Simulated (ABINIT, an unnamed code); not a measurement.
# Ca2H6Ru (Fm-3m): Bethe-Salpeter spectra with ABINIT, part 2 of 3

Aim: the absorption spectrum of Ca2H6Ru (Fm-3m) with electron-hole interaction, and what each part of the kernel does.

ABINIT 10.8.3 and the unnamed code; LDA and many-body steps on it, plane waves. Known limits of the many-body steps: not at the basis limit; no spin polarisation; d states lean on the start; no spin-orbit coupling; coarse k mesh; bindings not settled in the k mesh.

So far. Step 4 (Self-energy, 2×2×2 mesh, 66 bands, screening to 98 eV): The gap on the mesh goes from 2.30 eV to 3.52 eV, a correction of +1.22 eV. Step 5 (Excitons): The lowest state lies at 2.452 eV, 1.068 eV under the direct gap.

### Step 6. Triplet (no exchange term)

Level of this step: Bethe-Salpeter equation on LDA with a scissors shift, plane waves, norm-conserving pseudopotentials (ABINIT).

Contents of run.abi:

```
acell 3*1.0 Angstrom
rprim 
  -0.000000000000 3.596686060000 3.596686060000
  3.596686060000 -0.000000000000 3.596686060000
  3.596686060000 3.596686060000 -0.000000000000
ntypat 3
znucl 20 1 44
natom 9
typat 1 1 2 2 2 2 2 2 3
xred 
  0.750000000000 0.750000000000 0.750000000000
  0.250000000000 0.250000000000 0.250000000000
  0.762900690000 0.762900690000 0.237099310000
  0.237099310000 0.762900690000 0.237099310000
  0.762900690000 0.237099310000 0.237099310000
  0.237099310000 0.237099310000 0.762900690000
  0.762900690000 0.237099310000 0.762900690000
  0.237099310000 0.762900690000 0.762900690000
  0.000000000000 0.000000000000 0.000000000000
pp_dirpath "pseudos"
pseudos "Ca.upf, H.upf, Ru.upf"
ecut 40
ngkpt 2 2 2
nshiftk 1
shiftk 0 0 0
kptopt 1
chksymbreak 0
istwfk *1
occopt 1
irdwfk 1
optdriver 99
bs_calctype 1
mbpt_sciss 1.221 eV
bs_loband 16
nband 26
bs_exchange_term 0
bs_coulomb_term 11
bs_coupling 0
bs_algorithm 1
bs_freq_mesh 0 8 0.05 eV
zcut 0.15 eV
ecuteps 3.6
ecutwfn 20
inclvkb 2
irdscr 1
indata_prefix "in"
outdata_prefix "out"
tmpdata_prefix "tmp"
```

On the command line:

```sh
$ OMP_NUM_THREADS=1 mpirun -n 4 abinit run.abi > log
```

Numbers of over 12 decimals in the logs are rounded to 6 here.

The program printed:

```text
.Version 10.8.3 of ABINIT. v10.8.2 released Aug 2026.

 Symmetries : space group Fm -3 m (#225); Bravais cF (face-center cubic)
[... echo of the input left out ...]
== DATASET  1 ==================================================================
-   mpi_nproc: 4, omp_nthreads: 1 (-1 if OMP is not activated)

--- !DatasetInfo
iteration_state: {dtset: 1, }
dimensions: {natom: 9, nkpt: 3, mband: 26, nsppol: 1, nspinor: 1, nspden: 1, mpw: 2733, }
cutoff_energies: {ecut:  20.0, pawecutdg:  -1.0, }
electrons: {nelect:   4.20000000E+01, charge:   0.00000000E+00, occopt:   1.00000000E+00, tsmear:   1.00000000E-02, }

 Exciton: Calculation of dielectric properties by solving the Bethe-Salpeter equation
 in frequency domain and reciprocal space on a transitions basis set.
 Based on a program developed by L. Reining, V. Olevano, F. Sottile,
 S. Albrecht, and G. Onida. Incorporated in ABINIT by M. Giantomassi.

.Using double precision arithmetic ; gwpc =  8

[... cell and pseudopotentials left out ...]
--------------------------------------------------------------------------------

 ==== K-mesh for the wavefunctions ====
 Number of points in the irreducible wedge :     3
[... list of points left out ...]
 Together with 48 symmetry operations and time-reversal symmetry
 yields     8 points in the full Brillouin Zone.

 ==== Q-mesh for the screening function ====
 Number of points in the irreducible wedge :     3
[... list of points left out ...]
 Together with 48 symmetry operations and time-reversal symmetry
 yields     8 points in the full Brillouin Zone.

 vcoul_init : cutoff-mode = AUXILIARY_FUNCTION
 q-points for optical limit:   1
     1)      0.000010    0.000020    0.000030
 setmesh: FFT mesh size selected  =    27x   27x   27
[...]
average of density, n =  0.066869
 r_s =    1.5284
 omega_plasma =   24.9440 [eV]

. Writing resonant excitonic Hamiltonian on file out_BSR; file size=   0.00 [Gb].
 Direct diagonalization of the resonant excitonic Hamiltonian, Matrix size= 240
. Using LAPACK sequential version.
 Excitonic eigenvalues in eV up to n=   32
   2.45171   2.54202   2.54213   2.73945   2.73957   2.78055   3.34844   3.34876
   3.41648   4.00007   4.01717   4.01728   4.03303   4.05027   4.05037   4.09398
   4.09418   4.13491   4.13522   4.14180   4.14207   4.19386   4.21022   4.23316
   4.23344   4.25685   4.25695   4.56478   4.56826   4.57073   4.57099   4.57174

 First excitonic eigenvalue=    2.45 [eV]
 Last  excitonic eigenvalue=    8.99 [eV]

 GW  direct gap       3.52  0.00 [eV]
 EXC direct gap       2.45  0.00 [eV]
 EXC binding energy   1.07  0.00 [eV]

 Excitonic eigenvalues up to the GW energy gap [eV]
  1 (  2.45  0.00)
  2 (  2.54  0.00)
  3 (  2.54  0.00)
[...]
8 (  3.35  0.00)
  9 (  3.42  0.00)

 Macroscopic dielectric function:
 omega [eV] <KS_RPA_nlf>  <GW_RPA_nlf>  <BSE>
   0.0000   3.7605   0.0000   3.1839   0.0000   3.7482   0.0000
   0.0500   3.7608   0.0020   3.1840   0.0010   3.7485   0.0020
   0.1000   3.7618   0.0041   3.1845   0.0019   3.7495   0.0039
[...]
0.4000   3.7823   0.0166   3.1942   0.0078   3.7690   0.0159
   0.4500   3.7881   0.0187   3.1970   0.0089   3.7746   0.0179

 Writing KS-RPA macroscopic dielectric function without local fields to file: out_RPA_NLF_MDF
 Writing GW-RPA macroscopic dielectric function without local fields to file: out_GW_NLF_MDF
 Writing EXC Macroscopic dielectric function to file: out_EXC_MDF

== END DATASET(S) ==============================================================
================================================================================

 -outvars: echo values of variables after computation  --------
           etotal      0.0000000000E+00
            nband          26
             nkpt           3
          spgroup         225
 [... the other variables as echoed above ...]

 Calculation completed.
```

The lowest triplet lies at 2.452 eV; without spin-orbit coupling triplets are dark, so no spectrum is read.

### Step 7. Beyond Tamm-Dancoff

Changes to run.abi since step 6:

```diff
@@ -35,5 +35,5 @@
 nband 26
-bs_exchange_term 0
+bs_exchange_term 1
 bs_coulomb_term 11
-bs_coupling 0
+bs_coupling 1
 bs_algorithm 1
```

The program printed:

```text
.Version 10.8.3 of ABINIT. v10.8.2 released Aug 2026.

 Symmetries : space group Fm -3 m (#225); Bravais cF (face-center cubic)
[... echo of the input left out ...]
== DATASET  1 ==================================================================
-   mpi_nproc: 4, omp_nthreads: 1 (-1 if OMP is not activated)

--- !DatasetInfo
iteration_state: {dtset: 1, }
dimensions: {natom: 9, nkpt: 3, mband: 26, nsppol: 1, nspinor: 1, nspden: 1, mpw: 2733, }
cutoff_energies: {ecut:  20.0, pawecutdg:  -1.0, }
electrons: {nelect:   4.20000000E+01, charge:   0.00000000E+00, occopt:   1.00000000E+00, tsmear:   1.00000000E-02, }

 Exciton: Calculation of dielectric properties by solving the Bethe-Salpeter equation
 in frequency domain and reciprocal space on a transitions basis set.
 Based on a program developed by L. Reining, V. Olevano, F. Sottile,
 S. Albrecht, and G. Onida. Incorporated in ABINIT by M. Giantomassi.

.Using double precision arithmetic ; gwpc =  8

[... cell and pseudopotentials left out ...]
--------------------------------------------------------------------------------

 ==== K-mesh for the wavefunctions ====
 Number of points in the irreducible wedge :     3
[... list of points left out ...]
 Together with 48 symmetry operations and time-reversal symmetry
 yields     8 points in the full Brillouin Zone.

 ==== Q-mesh for the screening function ====
 Number of points in the irreducible wedge :     3
[... list of points left out ...]
 Together with 48 symmetry operations and time-reversal symmetry
 yields     8 points in the full Brillouin Zone.

 vcoul_init : cutoff-mode = AUXILIARY_FUNCTION
 q-points for optical limit:   1
     1)      0.000010    0.000020    0.000030
 setmesh: FFT mesh size selected  =    27x   27x   27
[...]
q = (  0.000000  0.000000  1.249082) [r.l.u.]
 q = (  0.000000  1.081737  1.081737) [r.l.u.]
 q = (  1.081737  0.000000  1.081737) [r.l.u.]
 q = (  1.081737  1.081737  0.000000) [r.l.u.]
 Number of electrons calculated from density =   41.9910; Expected =   42.0000
 average of density, n =  0.066869
 r_s =    1.5284
 omega_plasma =   24.9440 [eV]

. Writing resonant excitonic Hamiltonian on file out_BSR; file size=   0.00 [Gb].
. Writing coupling excitonic Hamiltonian on file out_BSC; file size=   0.00 [Gb].
. Direct diagonalization of the full excitonic Hamiltonian, Matrix size= 480
. Using LAPACK sequential version to solve FHv = ev with H positive definite.
 First excitonic eigenvalue:    2.47 [eV].
 Last  excitonic eigenvalue:    9.10 [eV].

 GW  direct gap       3.52  0.00 [eV]
 EXC direct gap       2.47  0.00 [eV]
 EXC binding energy   1.05  0.00 [eV]

 Excitonic eigenvalues up to the GW energy gap [eV]
241 (  2.47  0.00)
242 (  2.56  0.00)
243 (  2.56  0.00)
[...]
248 (  3.44  0.00)
249 (  3.48  0.00)

 Macroscopic dielectric function:
 omega [eV] <KS_RPA_nlf>  <GW_RPA_nlf>  <BSE>
   0.0000   3.7605   0.0000   3.1839   0.0000   3.3340   0.0000
   0.0500   3.7608   0.0020   3.1840   0.0010   3.3343   0.0014
   0.1000   3.7618   0.0041   3.1845   0.0019   3.3349   0.0028
[...]
0.4000   3.7823   0.0166   3.1942   0.0078   3.3489   0.0112
   0.4500   3.7881   0.0187   3.1970   0.0089   3.3528   0.0127

 Writing KS-RPA macroscopic dielectric function without local fields to file: out_RPA_NLF_MDF
 Writing GW-RPA macroscopic dielectric function without local fields to file: out_GW_NLF_MDF
 Writing EXC Macroscopic dielectric function to file: out_EXC_MDF

== END DATASET(S) ==============================================================
================================================================================

 -outvars: echo values of variables after computation  --------
           etotal      0.0000000000E+00
            nband          26
             nkpt           3
          spgroup         225
 [... the other variables as echoed above ...]

 Calculation completed.
```

Numbers from this step:

```
direct gap of the transition levels              : 3.520 eV
transitions in the window                        : 240
lowest state                                     : 2.47 eV
binding of the lowest state below the direct gap : 1.050 eV
Coulomb term of one mesh cell                    : 0.8857 eV
```

The binding is 1.2 times the screened Coulomb term of one mesh cell (0.89 eV), so it is not shown settled.

The lowest state lies at 2.470 eV, 1.050 eV under the direct gap.

### Step 8. Dielectric constant by perturbation theory

This step: unnamed code; DFT, LDA, linear response to an electric field, plane waves, PAW.

ε∞ sets how strongly the crystal screens. Perturbation theory gives it with local fields and without a sum over empty bands.

Contents of input.yaml:

```yaml
crystal:
  lattice:
    - [0.0, 3.59668606, 3.59668606]
    - [3.59668606, 0.0, 3.59668606]
    - [3.59668606, 3.59668606, 0.0]
  atoms:
    - { symbol: Ca, position: [0.75, 0.75, 0.75] }
    - { symbol: Ca, position: [0.25, 0.25, 0.25] }
    - { symbol: H, position: [0.76290069, 0.76290069, 0.23709931] }
    - { symbol: H, position: [0.23709931, 0.76290069, 0.23709931] }
    - { symbol: H, position: [0.76290069, 0.23709931, 0.23709931] }
    - { symbol: H, position: [0.23709931, 0.23709931, 0.76290069] }
    - { symbol: H, position: [0.76290069, 0.23709931, 0.76290069] }
    - { symbol: H, position: [0.23709931, 0.76290069, 0.76290069] }
    - { symbol: Ru, position: [0.0, 0.0, 0.0] }
kpoints:
  mp_grid: { grid: [6, 6, 6] }
hamiltonian:
  xc: lda
scf:
  occupations: { method: fixed }
dielectric: {}
```

On the command line:

```sh
$ dft run input.yaml --threads 4 --pin off --max-ram 7372MiB --backend cpu --events-out ev --progress --plain --runs-dir out
```

The program printed:

```text
Engine: dft, aarch64-unknown-linux-gnu
Pseudopotentials: kind: paw
Pseudopotential: Ca, paw, valence charge 10, recommended cutoff 420 eV (normal), Ca.paw
Pseudopotential: H, paw, valence charge 1, recommended cutoff 420 eV (normal), H.paw
Pseudopotential: Ru, paw, valence charge 16, recommended cutoff 420 eV (normal), Ru.paw
Functional definition: SPW92
  exchange = slater_x
  correlation = pw_c
[...]
site 5:
[...]
site 6:
[...]
site 7:
[...]
-0.00000   -0.00000   -0.01754
    site 8:
        -2.71285   -0.00000   -0.00000
         0.00000   -2.71285   -0.00000
         0.00000    0.00000   -2.71285
  Z* charge neutrality: 3.603e-4 e pre-enforcement
  solved inside a basis spanned on kpoints, on 6×6×6 k-points, its susceptibility summed on 10×10×10: ε∞ is read to err by 1.2e-2, Z* by 1.7e-2 e (field_mesh: kpoints solves on kpoints); Z* is corrected for what the basis lacks
[key lines of the parts left out:]
SCF converged after 9 iterations
Free energy (F): -9403.346027 eV
Fermi energy:    6.270258 eV
```

Wall time 23 s (4 threads); peak memory 0.63 GiB.

The field response gives a mean ε∞ of 4.86, which the model screening below takes as its input.

### Step 9. Model screening

This step: ABINIT 10.8.3; Bethe-Salpeter equation on LDA with a scissors shift, plane waves, norm-conserving pseudopotentials.

Changes to run.abi since step 7:

```diff
@@ -33,9 +33,9 @@
 mbpt_sciss 1.221 eV
-bs_loband 16
-nband 26
+bs_loband 13
+nband 31
 bs_exchange_term 1
-bs_coulomb_term 11
-bs_coupling 1
-bs_algorithm 1
-bs_freq_mesh 0 8 0.05 eV
+bs_coulomb_term 21
+bs_coupling 0
+bs_algorithm 2
+bs_freq_mesh 0 10 0.1 eV
 zcut 0.15 eV
@@ -44,3 +44,6 @@
 inclvkb 2
-irdscr 1
+mdf_epsinf 4.86
+irdden 1
+bs_haydock_niter 300
+bs_haydock_tol -0.02 0
 indata_prefix "in"
```

On the command line:

```sh
$ OMP_NUM_THREADS=1 mpirun -n 4 abinit run.abi > log
```

The program printed:

```text
.Version 10.8.3 of ABINIT. v10.8.2 released Aug 2026.

 Symmetries : space group Fm -3 m (#225); Bravais cF (face-center cubic)
[... echo of the input left out ...]
== DATASET  1 ==================================================================
-   mpi_nproc: 4, omp_nthreads: 1 (-1 if OMP is not activated)

--- !DatasetInfo
iteration_state: {dtset: 1, }
dimensions: {natom: 9, nkpt: 3, mband: 31, nsppol: 1, nspinor: 1, nspden: 1, mpw: 2733, }
cutoff_energies: {ecut:  20.0, pawecutdg:  -1.0, }
[...]
0.1000   4.9809   0.0047   4.2311   0.0024   4.6481   0.0035
   0.2000   4.9856   0.0095   4.2335   0.0047   4.6516   0.0071
[...]
0.8000   5.0834   0.0405   4.2816   0.0196   4.7240   0.0297
   0.9000   5.1122   0.0464   4.2956   0.0223   4.7451   0.0339

== END DATASET(S) ==============================================================
================================================================================

 -outvars: echo values of variables after computation  --------
           etotal      0.0000000000E+00
            nband          31
             nkpt           3
          spgroup         225
 [... the other variables as echoed above ...]

 Calculation completed.
```

This step gave:

* direct gap of the transition levels: 3.520 eV
* transitions in the window: 720
* Coulomb term of one mesh cell: 0.9288 eV

Mean over the three Cartesian directions of q; broadening 0.15 eV; transition window only. Limits: finite bands, cutoff and mesh; no spin polarisation; d states lean on the start; no spin-orbit coupling; coarse k mesh; exciton not shown settled in the k mesh. Table of ε₂ by photon energy; read off at these points:

```
photon energy (eV)     BSE  no electron-hole interaction  Kohn-Sham, no shift
              0.00       0                             0                    0
              0.30  0.0107                        0.0071               0.0144
              0.70  0.0257                         0.017               0.0349
              1.00  0.0383                        0.0251               0.0526
              1.40  0.0582                        0.0372               0.0820
              1.70   0.077                         0.048                0.112
              2.10   0.111                        0.0657                0.170
              2.40   0.147                        0.0827                0.242
              2.80   0.225                         0.114                0.438
              3.10   0.333                         0.148                0.836
              3.40   0.553                         0.198                 2.51
              3.80    1.72                         0.319                 9.05
              4.10    7.10                         0.517                 2.86
              4.20    10.4                         0.633                 2.99
              4.50    3.40                          1.49                 5.68
              4.80    2.72                          6.32                 10.1
              5.20    9.89                          3.80                 9.30
              5.30    15.4                          2.93                 7.01
              5.50    11.1                          3.56                 4.64
              5.90    5.36                          5.92                 5.35
              6.20    5.34                          16.5                 2.70
              6.60    2.97                          5.45                 9.88
              6.90    7.51                          3.79                 4.52
              7.00    10.2                          4.70                 3.17
              7.20    8.57                          4.08                 3.12
              7.60    3.01                          4.44                 8.44
              7.90    6.36                          10.1                 4.89
              8.00    7.41                          7.82                 4.34
              8.30    4.10                          2.81                 2.51
              8.60    1.96                          5.87                 4.24
              9.00    2.56                          5.16                 2.39
              9.30    3.62                          3.61                 1.67
              9.40    3.99                          2.66                 1.54
              9.70    2.10                          4.24                 1.03
             10.00    1.18                          2.62                 1.09
```

### Step 10. Empty states on the mesh, 4×4×4 mesh, 42 bands

This step: DFT, LDA, plane waves, norm-conserving pseudopotentials.

Changes to run.abi since step 9:

```diff
@@ -22,28 +22,15 @@
 ecut 40
-ngkpt 2 2 2
+ngkpt 4 4 4
 nshiftk 1
-shiftk 0 0 0
-kptopt 1
+shiftk 0.11 0.21 0.31
+kptopt 3
 chksymbreak 0
+iscf -2
+irdden 1
 istwfk *1
-occopt 1
-irdwfk 1
-optdriver 99
-bs_calctype 1
-mbpt_sciss 1.221 eV
-bs_loband 13
-nband 31
-bs_exchange_term 1
-bs_coulomb_term 21
-bs_coupling 0
-bs_algorithm 2
-bs_freq_mesh 0 10 0.1 eV
-zcut 0.15 eV
-ecuteps 3.6
-ecutwfn 20
-inclvkb 2
-mdf_epsinf 4.86
-irdden 1
-bs_haydock_niter 300
-bs_haydock_tol -0.02 0
+nband 42
+nbdbuf 4
+tolwfr 1e-09
+nstep 60
+prtvol 0
 indata_prefix "in"
```

The program printed:

```text
.Version 10.8.3 of ABINIT. v10.8.2 released Aug 2026.

 Symmetries : space group Fm -3 m (#225); Bravais cF (face-center cubic)
[... echo of the input left out ...]
== DATASET  1 ==================================================================
-   mpi_nproc: 4, omp_nthreads: 1 (-1 if OMP is not activated)

--- !DatasetInfo
iteration_state: {dtset: 1, }
dimensions: {natom: 9, nkpt: 64, mband: 42, nsppol: 1, nspinor: 1, nspden: 1, mpw: 7625, }
cutoff_energies: {ecut:  40.0, pawecutdg:  -1.0, }
[...]
0.39659    0.39669    0.39828    0.42590    0.43094    0.43966    0.44390    0.44705
   0.46287    0.46621    0.46670    0.46806    0.47046    0.47562    0.48365    0.49363
   0.57444    0.59385
 prteigrs : prtvol=0 or 1, do not print more k-points.

== END DATASET(S) ==============================================================
================================================================================

 -outvars: echo values of variables after computation  --------
            nband          42
             nkpt          64
          spgroup         225
 [... the other variables as echoed above ...]

 Calculation completed.
```

Numbers from this step:

- gap: 2.350 eV
- k of the valence top: -0.4725, 0.3025, -0.1725
- k of the conduction bottom: -0.4725, -0.4475, 0.0775
- least direct gap: 2.355 eV
- k points computed: 64
- lowest point of the top converged band, above the valence top: 8.641 eV

On this mesh the gap is 2.350 eV.

(Continued in part 3 of 3.)

[Paths, hosts, dates, memory and timing lines, banners, echoed tables and standing remarks are left out of the program output.]

[Logs are printed without paths, hosts, clocks, repeated set-up lines and the standing remarks that a program may print on its own settings, such as how far it seeks lower states.]

[Runs of the session that timed out or met a known fault of the program may be left out.]

[Hosts, paths, dates, database ids (printed as entryN), source tags and the programs' standing remarks are cut or masked in the printed files.]

[G0W0 gaps are taken among the corrected bands and points alone; a level outside them can change the order at an edge.]

[Where the unnamed code stands beside ABINIT at settings called matched, ABINIT's density can come from a denser mesh and the files from another edition; pairs whose starting gaps differed by over 0.03 eV were left out, so agreement reads better than it is.]
